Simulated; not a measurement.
# Softening of the normal-polarised infrared mode and static permittivity of a compressed CaO (001) film

## Problem

Rock-salt CaO is an ordinary, non-polar dielectric. If a (001) film is compressed in its plane, its normal axis lengthens and the infrared mode polarised along the normal softens. The designer of a thin dielectric layer would ask how much permittivity this yields, and how far the film then is from a polar instability.

Five computed cells with in-plane strains from −2 to +2 % supply the strain law; their values are tabulated where the law is fitted. A sixth, at a larger compression, is withheld as a test, except for its electronic permittivity ε∞*, which is used as an input. All are density-functional calculations in the local density approximation (LDA). Starting structures of one or more of the runs came from the Crystallography Open Database.

| quantity | symbol | value | unit | origin |
| --- | --- | --- | --- | --- |
| strain of the withheld run | X^* | −4 | % | imposed in the run |
| ε∞ along the normal there | ε_∞^* | 3.868 | – | computed [1] |

[1] Computed: unnamed code, plane waves and PAW, LDA, linear response at the zone centre, on cells relaxed at the same level.

1. Show how the squared mode frequency depends on in-plane strain, and how the static permittivity follows from it.
2. Find the frequency at the withheld strain, first with a linear law and then with curvature.
3. Find the static permittivity along the normal at that strain.
4. Find the strain at which the centred structure loses its stability.

## Strain and the force constant

Let q be the displacement of the Ca sublattice against the O sublattice along the normal z, and η_j the strains. Inversion symmetry forbids odd powers of q. To lowest order in the coupling, the energy per cell is

E = ½κ₀q² + ½[g_∥η_z + g_⊥(η_x + η_y)]q² + ½V[C₁₁(η_x² + η_y² + η_z²) + 2C₁₂(η_xη_y + η_yη_z + η_zη_x)]

The substrate imposes η_x = η_y = X, while the normal axis is free. At q = 0, ∂E/∂η_z = 0 gives

C₁₁η_z + 2C₁₂X = 0, so η_z = −(2C₁₂/C₁₁)X

With C₁₂ positive, in-plane compression therefore lengthens the normal axis. A displacement q changes η_z only at order q², which affects the energy at order q⁴ and leaves the force constant alone:

κ(X) = κ₀ + 2[g_⊥ − (C₁₂/C₁₁)g_∥]X

The harmonic equation of motion, with reduced mass μ, gives an angular frequency squared of κ/μ. Hence ω² is linear in X at lowest order. If stretching the axis of polarisation is what softens a mode (g_∥ negative and dominant), compression softens the normal mode and tension softens the in-plane pair.

Terms of second order in strain, in the coupling and in the elastic response, add a curvature. With ω in cm⁻¹, X in per cent and Y = ω²/1000,

Y = Y₀ + bX + cX²

## Permittivity from one polar mode

In a field F along z, with effective charge Z and vacuum permittivity ϵ_v, the energy is

E = ½κq² − ZqF − ½ϵ_vV(ε∞ − 1)F²

Minimising over q gives q = ZF/κ. The polarisation is P = −(1/V)∂E/∂F = Zq/V + ϵ_v(ε∞ − 1)F, and since ε₀ = 1 + P/(ϵ_vF),

ε₀ − ε∞ = Z²/(ϵ_vVκ) = S/ω²

where S ∝ Z²/(Vμ). A two-atom cell has exactly one optic mode along z, so this relation holds by construction in the linear-response data. The assumption under test is that S keeps its unstrained value.

## Fitting the strain law

Minimising Σ(Y − a − bX)² with respect to a gives a = Ȳ − bX̄. Putting this back and minimising with respect to b gives b = S_xy/S_xx. In the table, u and w are the deviations of X and Y from their means.

Lowest T1u mode polarised along the normal; X = in-plane strain, Y = ω²/1000; u = X less its mean, w = Y less its mean; the sums of the last two columns are S_xx and S_xy (computed: unnamed code, plane waves and PAW, LDA, linear response at the zone centre, on cells relaxed at the same level):

| ω (cm⁻¹) | ε₀ along the normal | ε∞ along the normal | X (%) | Y (10³ cm⁻²) | u | w | u² | u·w |
| --- | --- | --- | --- | --- | --- | --- | --- | --- |
| 251.07 | 18.494 | 3.873 | −2.0 | 63.036 | −2.00 | −20.8160 | 4.000 | 41.63 |
| 272.29 | 16.369 | 3.878 | −1.0 | 74.142 | −1.00 | −9.7100 | 1.000 | 9.71 |
| 290.66 | 14.897 | 3.881 | 0.0 | 84.483 | 0.00 | 0.6310 | 0.000 | 0.00 |
| 306.96 | 13.809 | 3.884 | 1.0 | 94.224 | 1.00 | 10.3720 | 1.000 | 10.37 |
| 321.52 | 12.975 | 3.886 | 2.0 | 103.375 | 2.00 | 19.5230 | 4.000 | 39.05 |
| sum |  |  | 0.0 | 419.260 |  |  | 10.000 | 100.76 |
| mean |  |  | 0.00 | 83.8520 |  |  |  |  |

b = 100.76/10.000 = 10.08 (10³ cm⁻² per %)

a = 83.8520 − 10.08 × 0 = 83.8520 (10³ cm⁻²)

Adding the parabola's values at X = ±2 cancels the slope and isolates the curvature:

c = [Y(2) + Y(−2) − 2Y(0)]/(2 × 2²)

c = (103.375 + 63.036 − 2 × 84.483)/8 = −0.319 (10³ cm⁻² per %²)

Because the strains are symmetric about zero, a quadratic term does not alter the fitted slope, so b serves both laws. The parabola is anchored at the computed rest value, Y₀ = 84.483.

## Frequency at the withheld strain

The linear law gives

ω*₍₁₎ = √[1000 × (83.8520 + 10.08 × (−4.000))] = 208.6 cm⁻¹

With curvature, the linear term is −40.32 and the quadratic term −5.104:

ω*₍₂₎ = √[1000 × (84.483 − 40.32 − 5.104)] = 197.6 cm⁻¹

## Static permittivity along the normal

The unstrained row fixes the oscillator strength:

S = (14.897 − 3.881) × 290.66²/1000 = 930.7 (10³ cm⁻²)

Holding it fixed and using the curved frequency law,

ε₀* = 3.868 + 1000 × 930.7/197.6² = 27.70

Using the unstrained ε∞ instead would raise this by only 0.013, so the input from the withheld run does not carry the result.

## Strain at the polar instability

The centred structure becomes unstable when ω² = 0. The line gives

X_c⁽¹⁾ = −a/b = −83.8520/10.08 = −8.32 %

For the parabola, the root that goes over into −Y₀/b as c vanishes is

X_c⁽²⁾ = 2Y₀/[−b − √(b² − 4cY₀)]

Here 4cY₀ = −107.8 and the expression under the root is 209.4, so

X_c⁽²⁾ = 2 × 84.483/(−10.08 − √209.4) = −6.88 %

The negative curvature makes the softening accelerate and brings the instability closer.

## How far the estimates hold

| quantity | model | reference value | unit | model less reference |
| --- | --- | --- | --- | --- |
| frequency, linear law | 208.6 | 195.7 (a) | cm⁻¹ | +13 (+6.6 %) |
| frequency, with the curvature | 197.6 | 195.7 (a) | cm⁻¹ | +1.9 (+1.0 %) |
| static permittivity along the normal | 27.70 | 27.72 (a) | – | −0.020 (−0.1 %) |

(a) Full calculation of the withheld run, as in [1].

The references come from the full calculation at the withheld strain, at the same LDA level. They test the extrapolation, not LDA against a real film.

The linear frequency is 6.6 % high; curvature removes most of that miss. The remainder has the sign expected from a further, cubic term. From 0 to −1 % strain Y falls by about 10, and from −1 to −2 % by about 11; before rounding, the second step is larger by about 0.8. On the tensile side the corresponding change is about 0.6. If the steps keep growing by 0.8, the next two are about 12 and 13. This takes Y from 63 to about 38, against the parabola's 39, and the reference frequency also corresponds to about 38. A full calculation at −3 %, not used in the fit, confirms that the two steps are about 12 and 13: the curvature itself grows under compression, which the parabola leaves out.

The near-perfect permittivity rests on cancelling errors. A frequency 1.0 % too high makes 1/ω² about 2 % too small, while the fixed S is about 2 % too large. The fair measure of the method is a couple of per cent.

At 4 % compression, then, the computed film has a mode near 200 cm⁻¹ and a static permittivity near 28. Its polar instability is expected near 7 % compression, probably slightly earlier because of the cubic trend. That last figure lies well beyond the withheld run and is not tested by it.

## Range of validity

- **Strain:** Within ±2 % the linear law reproduces ω² to about 1 %. At 4 % compression curvature is needed, and beyond that higher terms gain weight. Close to the instability the quartic energy in q decides the outcome; if it is negative, the film jumps to a polar state before ω² reaches zero.
- **Temperature:** The formula describes a static harmonic lattice. Zero-point and thermal motion shift the soft mode, most strongly near the instability, where an anharmonic treatment takes over.
- **Film thickness and electrodes:** The force constant is that at zero macroscopic field, as between ideal short-circuited electrodes. In an open or poorly screened film, the depolarising field stiffens a uniform normal polarisation and can suppress it or favour domains. Thick films can shed strain through misfit dislocations before reaching the computed limit.
- **Doping:** The film must be insulating. Mobile carriers screen the field and add their own low-frequency response.
- **Competing distortions and lattice size:** A zone-boundary instability may come first. The cell relaxed in LDA has edges about 2 % shorter than the database structure it started from, which shifts the zero of strain.

Wall times in the study that this comes from, which may hold more runs than are used here (LDA, CaO, 2 atoms, k-mesh 8×8×8, cutoff 420 eV), all on 4 threads of Intel Xeon at 2.50GHz (Skylake/Cascade Lake), shared host:

| run | runs | wall time |
| --- | --- | --- |
| cell relaxation | 18 | 1.5 to 9.7 s each |
| DFPT phonons | 17 | 14 to 40 s each |
